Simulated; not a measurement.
# Angle-resolved view of monolayer Al2ZnS4, part 3 of 4

How far below the vacuum do the levels of monolayer Al2ZnS4 lie, and where along the normal do they sit?

DFT, PBEsol, plane-wave PAW, default files, scalar-relativistic.

So far, work function, upper face (eV): step 2 (relaxing the atoms) 3.38.

## 3. Bands by layer (continued)

This run's widths, added to any smearing of the DOS itself: Gaussian 0.2 eV, Lorentzian 0.1 eV plus 0.03 an eV of depth. Intensity against binding energy, zero at the Fermi level; values in % of the maximum within 13 eV:

| binding energy (eV) | 100 eV | 1486.7 eV | 5950 eV | 9251.7 eV |
| --- | --- | --- | --- | --- |
| -1 | 0.240 | 0.267 | 0.532 | 0.506 |
| 0 | 1.46 | 1.83 | 4.36 | 4.27 |
| 1 | 6.63 | 9.40 | 18.6 | 17.0 |
| 2 | 3.31 | 4.23 | 8.21 | 7.64 |
| 3 | 12.0 | 11.5 | 20.0 | 17.2 |
| 4 | 15.8 | 13.8 | 28.9 | 28.2 |
| 5 | 23.5 | 18.5 | 33.5 | 31.3 |
| 6 | 97.8 | 97.6 | 98.2 | 69.8 |
| 7 | 14.5 | 13.7 | 20.7 | 18.0 |
| 8 | 8.69 | 8.23 | 21.3 | 21.5 |
| 9 | 2.56 | 2.35 | 6.05 | 6.16 |
| 10 | 0.790 | 1.18 | 4.23 | 4.71 |
| 11 | 0.869 | 2.53 | 12.6 | 14.8 |
| 12 | 3.04 | 13.6 | 76.0 | 90.5 |
| 13 | 2.25 | 7.58 | 40.1 | 46.8 |
| 14 | 4.94 | 14.2 | 72.4 | 83.6 |
| 15 | 9.85 | 21.0 | 101 | 116 |
| 16 | 3.46 | 7.06 | 33.5 | 38.1 |
| 17 | 0.596 | 1.25 | 5.88 | 6.70 |

Maxima picked by a test of local sharpness, so broad peaks and shoulders can be missing; peaks within 0.45 eV of a curve's cut are left out. Valence peaks, by row:

| photon energy (eV) | binding energy (eV) | height (% of the maximum within 13 eV) | main shell | its share (%) |
| --- | --- | --- | --- | --- |
| 100 | 15.05 | 9.921 | S 3s | 86.55 |
| 100 | 13.55 | 6.074 | S 3s | 85.65 |
| 100 | 7.65 | 11.49 | S 3p | 62.18 |
| 100 | 6.05 | 100 | Zn 3d | 86.46 |
| 100 | 2.8 | 14.63 | S 3p | 84.1 |
| 100 | 0.75 | 8.182 | S 3p | 70.74 |
| 1487 | 15 | 21.12 | S 3s | 94.6 |
| 1487 | 13.55 | 20.33 | S 3s | 95.84 |
| 1487 | 11.8 | 15.21 | S 3s | 88.55 |
| 1487 | 7.65 | 11.69 | S 3p | 41.45 |
| 1487 | 6.05 | 100 | Zn 3d | 89.64 |
| 1487 | 2.8 | 14.18 | S 3p | 79.54 |
| 1487 | 0.75 | 11.83 | S 3p | 72.57 |
| 5950 | 15 | 102 | S 3s | 96.38 |
| 5950 | 13.55 | 106.9 | S 3s | 97.3 |
| 5950 | 11.8 | 84.31 | S 3s | 93.23 |
| 5950 | 7.7 | 29.95 | Al 3s | 35.85 |
| 5950 | 6.05 | 100 | Zn 3d | 74.71 |
| 5950 | 4.3 | 30.71 | S 3p | 45.98 |
| 5950 | 2.8 | 23.81 | S 3p | 73.36 |
| 5950 | 1.85 | 8.785 | S 3p | 48.4 |
| 5950 | 0.8 | 22.54 | S 3p | 62.89 |
| 9252 | 15 | 116.3 | S 3s | 96.63 |
| 9252 | 13.5 | 124.2 | S 3s | 97.34 |
| 9252 | 11.8 | 100 | S 3s | 92.95 |
| 9252 | 7.7 | 30.17 | Al 3s | 39.1 |
| 9252 | 6.05 | 70.7 | Zn 3d | 64.11 |
| 9252 | 4.3 | 30 | S 3p | 36.03 |
| 9252 | 2.8 | 20.03 | S 3p | 67.31 |
| 9252 | 1.85 | 8.231 | S 3p | 40.39 |
| 9252 | 0.8 | 20.17 | S 3p | 55.08 |
| 9252 | 0.2 | 6.115 | S 3s | 37.41 |

The planar mean, electrostatic potential oscillates, so the rows of the table below give means over windows of 1 Å about each position, cut where the curve ends. Its maxima inside the range that stand out by 2 % of the span (Å: eV): 2.8: 6.62, 9.5: 3.54, 12.1: -4.83, 14.4: 0.408. Its minima: 8.0: -10.9, 11.3: -8.51, 13.0: -6.53, 16.1: -11.2.

From the Fermi level. The planar mean, electrostatic potential by z; means over each step:

z (Å), planar mean, electrostatic potential (eV) and a bar from the least value:
```
        0        5.2 ###########################
        1        6.2 #############################
        2        6.6 ##############################
        3        6.6 ##############################
        4        6.6 ##############################
        5        6.6 ##############################
        6        6.3 #############################
        7        0.4 ##################
        8       -8.9 #
        9        0.2 ##################
       10        0.7 ###################
       11       -7.2 ####
       12       -5.3 ########
       13       -6.1 ######
       14       -1.9 ##############
       15       -3.8 ###########
       16       -9.5 
       17       -3.4 ###########
       18        2.8 #######################
       19        3.2 ########################
       20        3.3 ########################
       21        3.3 ########################
       22        3.3 ########################
       23        3.6 ########################
```

The intensity has structure finer than the step of the table below, so its rows give means over 1 eV, whole bins alone (the curve runs from -17.9 to 1.43 eV). Peaks (eV: height): S K-beta -4.5: 100.0, -0.9: 74.0; S K-beta, E along x -2.9: 105; S K-beta, E along y -2.9: 105; S K-beta, E along z -4.1: 108, -0.8: 145; S L2,3 -15.0: 87.9, -13.6: 99.0, -11.8: 82.4.

Shapes are the site's partial DOS without matrix elements, which overweights lines from ligand s bands. The intensity by emission energy less the core level's binding energy, zero at the Fermi level; means over each step; 7 of 11 lines; values in % of the unpolarised maximum:

| emission energy less the core level's binding energy (eV) | S K-beta | S K-beta, E along x | S K-beta, E along y | S K-beta, E along z | S L2,3 | Al K-beta | Al K-beta, E along x |
| --- | --- | --- | --- | --- | --- | --- | --- |
| -17 | 0.641 | 0.605 | 0.605 | 0.714 | 5.10 | 6.84 | 7.73 |
| -16 | 1.05 | 0.907 | 0.907 | 1.33 | 28.9 | 26.3 | 31.0 |
| -15 | 1.53 | 1.34 | 1.34 | 1.91 | 78.2 | 66.0 | 75.8 |
| -14 | 1.62 | 1.46 | 1.46 | 1.92 | 77.5 | 60.8 | 55.1 |
| -13 | 1.72 | 1.60 | 1.60 | 1.95 | 50.9 | 29.4 | 25.3 |
| -12 | 2.17 | 2.08 | 2.08 | 2.35 | 64.8 | 7.77 | 7.11 |
| -11 | 2.84 | 2.88 | 2.88 | 2.74 | 17.0 | 4.50 | 4.29 |
| -10 | 5.01 | 5.32 | 5.32 | 4.40 | 3.14 | 4.62 | 4.62 |
| -9 | 15.8 | 17.5 | 17.5 | 12.3 | 2.37 | 11.4 | 12.3 |
| -8 | 37.3 | 38.3 | 38.3 | 35.1 | 6.38 | 27.2 | 26.4 |
| -7 | 52.4 | 55.8 | 55.8 | 45.7 | 4.99 | 55.5 | 53.6 |
| -6 | 82.3 | 86.5 | 86.5 | 73.9 | 8.42 | 97.1 | 97.9 |
| -5 | 95.9 | 95.7 | 95.7 | 96.4 | 7.51 | 91.9 | 92.1 |
| -4 | 98.4 | 94.9 | 94.9 | 105 | 6.69 | 58.7 | 51.4 |
| -3 | 93.5 | 98.2 | 98.2 | 84.0 | 3.52 | 27.4 | 27.3 |
| -2 | 54.4 | 58.3 | 58.3 | 46.5 | 1.63 | 8.41 | 8.95 |
| -1 | 64.5 | 41.3 | 41.3 | 111 | 2.90 | 7.24 | 7.82 |
| 0 | 25.3 | 17.7 | 17.7 | 39.7 | 1.09 | 8.25 | 7.84 |

Window up to 3.3 eV. Shell moments, by row:

| element | shell | occupied states an atom | centre of occupied part (eV) | rms width of occupied part (eV) | centre up to the window's top (eV) | rms width up to the window's top (eV) |
| --- | --- | --- | --- | --- | --- | --- |
| S | 3s | 1.681 | -12.8 | 3.037 | -11.68 | 4.871 |
| S | 3p | 4.8 | -4.286 | 2.245 | -3.819 | 2.7 |
| Al | 3s | 0.8087 | -9.117 | 3.757 | -3.636 | 5.974 |
| Al | 3p | 1.647 | -8.504 | 4.545 | -3.753 | 6.287 |
| Zn | 4s | 0.7519 | -6.857 | 3.915 | -6.498 | 4.255 |
| Zn | 3d | 9.955 | -5.957 | 1.156 | -5.948 | 1.18 |
| Zn | 4p* | 0.4478 | -3.438 | 2.342 | 1.221 | 2.569 |

Recipe: projected DOS times atomic cross section and asymmetry factor (unpolarised light, 54.7° from the beam), occupied states only, Fermi edge at 300 K, a Lorentzian width of 0.1 eV growing by 0.03 eV per eV of binding energy, and a resolution of 0.2 eV. Each atom is damped by exp[−depth/(λ cos θ)], θ = 0° from the normal, λ from the universal curve. Curves are cut 10 eV under the photon energy, above any shell that the free atom's threshold puts out of reach, or at the lower edge of the window: 17.9 eV at 100 eV, 17.9 eV at 1486.7 eV, 17.9 eV at 5950 eV and 17.9 eV at 9251.7 eV. A star in tables and legends marks shells that hold the states left over by the projection (1.1 % of the filled ones), a stand-in for orbitals that the files don't project on. Matrix elements of the solid and inelastic losses aren't modelled, nor non-dipole terms, which matter above 3 keV.

How the area divides among the shells (%):

| shell | 100 eV | 1486.7 eV | 5950 eV | 9251.7 eV |
| --- | --- | --- | --- | --- |
| S 3s | 11.4 | 30.5 | 63.2 | 70.8 |
| S 3p | 36.3 | 22.7 | 13.5 | 10.0 |
| Al 3s | 1.5 | 2.8 | 4.7 | 5.0 |
| Al 3p | 2.4 | 0.7 | 0.3 | 0.2 |
| Zn 4s | 0.1 | 1.2 | 4.3 | 5.7 |
| Zn 3d | 48.2 | 42.0 | 13.8 | 8.1 |

Regions along c: top from 14.5 to 20.5 Å, middle from 11.0 to 13.0 Å, bottom from 3.5 to 9.5 Å.

States with weight above 0.08 nearest the zero at K of the zone, within the window kept, -8.0 to 3.6 eV (levels that the program groups as degenerate share a row):

| E (eV) | weight, total | weight, top | weight, middle | weight, bottom |
| --- | --- | --- | --- | --- |
| -4.81 | 1.00 | 0.06 | 0.28 | 0.05 |
| -4.26 | 1.00 | 0.45 | 0.09 | 0.35 |
| -4.08 | 1.00 | 0.12 | 0.31 | 0.12 |
| -3.05 | 1.00 | 0.01 | 0.06 | 0.88 |
| -2.51 | 1.00 | 0.06 | 0.25 | 0.24 |
| -0.65 | 1.00 | 0.01 | 0.02 | 0.94 |
| 0.88 | 1.00 | 0.53 | 0.19 | 0.03 |
| 2.23 | 1.00 | 0.71 | 0.11 | 0.01 |
| 3.26 | 1.00 | 0.31 | 0.28 | 0.02 |
| 3.37 | 1.00 | 0.40 | 0.24 | 0.12 |

States with weight above 0.08 nearest the zero at Γ of the zone, within the window kept, -8.0 to 3.6 eV (levels that the program groups as degenerate share a row):

| E (eV) | weight, total | weight, top | weight, middle | weight, bottom |
| --- | --- | --- | --- | --- |
| -3.21 | 2.00 | 0.06 | 0.75 | 0.01 |
| -2.72 | 2.00 | 0.03 | 0.84 | 0.02 |
| -1.24 | 1.00 | 0.08 | 0.12 | 0.65 |
| 0.09 | 1.00 | 0.85 | 0.06 | 0.03 |
| 0.17 | 2.00 | 0.00 | 0.01 | 1.99 |
| 1.46 | 1.00 | 0.14 | 0.44 | 0.06 |
| 1.84 | 1.00 | 0.04 | 0.49 | 0.02 |
| 2.56 | 2.00 | 1.73 | 0.17 | 0.00 |
| 2.88 | 1.00 | 0.72 | 0.04 | 0.00 |
| 3.58 | 1.00 | 0.02 | 0.05 | 0.85 |

States with weight above 0.08 nearest the zero at M of the zone, within the window kept, -8.0 to 3.6 eV (levels that the program groups as degenerate share a row):

| E (eV) | weight, total | weight, top | weight, middle | weight, bottom |
| --- | --- | --- | --- | --- |
| -4.28 | 1.00 | 0.55 | 0.18 | 0.02 |
| -3.04 | 1.00 | 0.05 | 0.27 | 0.30 |
| -2.88 | 1.00 | 0.03 | 0.29 | 0.02 |
| -1.37 | 1.00 | 0.00 | 0.01 | 0.97 |
| -0.75 | 1.00 | 0.01 | 0.04 | 0.91 |
| -0.12 | 1.00 | 0.84 | 0.07 | 0.01 |
| 0.43 | 1.00 | 0.23 | 0.41 | 0.01 |
| 1.56 | 1.00 | 0.61 | 0.12 | 0.03 |
| 2.97 | 1.00 | 0.28 | 0.31 | 0.06 |
| 3.58 | 1.00 | 0.13 | 0.25 | 0.22 |

The largest force component on a free atom is 0.091 eV/Å. The relaxation held a dispersion term that this run leaves out, so the two needn't agree; the term doesn't enter the levels. The work function differs by 0.12 eV from that of the relaxation's coarser mesh, a measure of the mesh error. At the Fermi level the DOS is 0.89 states/eV a cell, and on the broadened curves S 3p holds 43 % of the total there.

## 4. Without the dipole correction

Leaving out the dipole correction shows the spurious field between unlike faces.

Input file input.yaml:

```yaml
crystal:
  lattice:
    - [3.6961302268, 3.0e-10, 0.0]
    - [-1.8480651137, 3.200942672, 0.0]
    - [0.0, 0.0, 23.9837681794]
  atoms:
    - { symbol: S, position: [0.0, 0.0, 0.6845832175] }
    - { symbol: Al, position: [0.3333333333, 0.6666666667, 0.6467428309] }
    - { symbol: S, position: [0.3333333333, 0.6666666667, 0.5550934079] }
    - { symbol: Al, position: [0.6666666667, 0.3333333333, 0.4967942873] }
    - { symbol: S, position: [0.0, 0.0, 0.4518651455] }
    - { symbol: Zn, position: [0.0, 0.0, 0.344203536] }
    - { symbol: S, position: [0.6666666667, 0.3333333333, 0.3195100999] }
kpoints:
  mp_grid: { grid: [12, 12, 1] }
scf:
  occupations: { method: fermi_dirac, width: 0.02 }
  n_extra_bands: 8
hamiltonian:
  xc: pbesol
  pseudopotentials: { kind: paw }
output:
  forces: true
  write_potential: true
  volumetric_format: []
  dos:
    projected: true
    de: 0.05
    e_range: [-30, 12]
    method: { smearing: { sigma: 0.12, scheme: gaussian } }
```

On the command line:

```
$ dft run input.yaml --threads 2 --pin off --max-ram 4096MiB --backend cpu --events-out ev --progress --plain --runs-dir out
```

Numbers of over 12 decimals in the logs are rounded to 6 here.

The program printed:

```text
[...]
Crystal: 7 atoms, lattice volume = 283.754 Å³
Basis set: ecut = 420 eV, 5553 PW (Γ), exchange–correlation on 50×50×324 points (8 copies of the dense FFT grid, shifted against one another)
Bands: 29, of which v1, the nominal top of the filled ones, is band 21 counted from 1 (20 counted from 0)
Symmetry: 6 space group operations
[...]
k-points: 19 of 144 (time reversal used)
[...]
SCF iter   1: F=—  HF=-7876.006092 eV  |F-HF|=—  |Δ(HF+E_count)|=         —  Δρ=4.27e-3  dr2=1.50e0  ethr=1.77e-3  ⟨swp⟩=10.4  Hψ=3703  notcnv=0
[...]
SCF iter  12: F=-7875.752051 eV  HF=-7875.752051 eV  |F-HF|=4.04e-8  |Δ(HF+E_count)|=   8.39e-9  Δρ=1.38e-6  dr2=6.18e-8  ethr=2.38e-10  ⟨swp⟩=21.5  Hψ=5115  notcnv=0
SCF 1 converged in 12 iterations: F = -7875.752051 eV  dr2 = 6.18e-8
[...]
SCF converged after 12 iterations
Free energy (F): -7875.752051 eV
[...]
Internal energy: -7875.749935 eV  (E = F + TS)
E sigma→0 (E₀):  -7875.750993 eV
Entropy (-TS):   -0.002116 eV (-0.302 meV/atom)
Fermi energy:    0.775854 eV
[...]
--- Forces (eV/Å), atoms counted from 1 ---
  atom   1  S     -0.00000000    -0.00000000     0.07826419
  atom   2  Al     0.00000000     0.00000000     0.05012239
  atom   3  S     -0.00000000    -0.00000000     0.02298376
  atom   4  Al     0.00000000    -0.00000000    -0.00654253
  atom   5  S     -0.00000000     0.00000000    -0.01114010
  atom   6  Zn     0.00000000     0.00000000    -0.07641738
  atom   7  S      0.00000000    -0.00000000    -0.05727615
  max |Σ_I F_I| component: 5.81e-6 eV/Å
--- Band table (eV; the first three rows and the last of 19) ---
  k-point 0: bands = [... 17 lower, -1.9613, -0.5010, 0.8861, 0.9242, 0.9242, 2.2279, 2.6010, 3.3445, ... 4 higher]
  k-point 1: bands = [... 17 lower, -1.8934, -0.4242, 0.4513, 0.7972, 1.2444, 2.4987, 2.8849, 3.1711, ... 4 higher]
  k-point 2: bands = [... 17 lower, -1.8560, -0.5270, -0.3115, 0.4758, 1.7215, 2.5025, 2.9635, 3.7490, ... 4 higher]
  k-point 18: bands = [... 17 lower, -3.3147, -2.2963, -1.7476, 0.0804, 1.6629, 3.0296, 4.0310, 4.1474, ... 4 higher]
```

It took 13 s on 2 threads of Arm Neoverse V1, shared host; peak memory 0.52 GiB; 24 s of CPU time.

Residual by cycle:

cycle, log10 residual and a bar from the least value:
```
        1        0.2 ############################
        2        0.6 ##############################
        3        0.0 ############################
        4       -0.6 ##########################
        5       -2.0 ####################
        6       -4.0 ############
        7       -2.6 ##################
        8       -2.7 #################
        9       -4.0 ############
       10       -5.7 ######
       11       -5.5 #######
       12       -7.2
```

The run finished; it serves as a test, and its numbers are not taken as the result.

[end of part 3 of 4]

[Logs are printed without paths, hosts, clocks, repeated set-up lines and the standing remarks that a program may print on its own settings, such as how far it seeks lower states.]

[Hosts, paths, dates, database ids (printed as entryN), source tags and the programs' standing remarks are cut or masked in the printed files.]

[Maps of the electrostatic potential energy from the program leave out the sawtooth potential of an applied field or a dipole correction, so their vacuum need not be flat; work functions include it.]
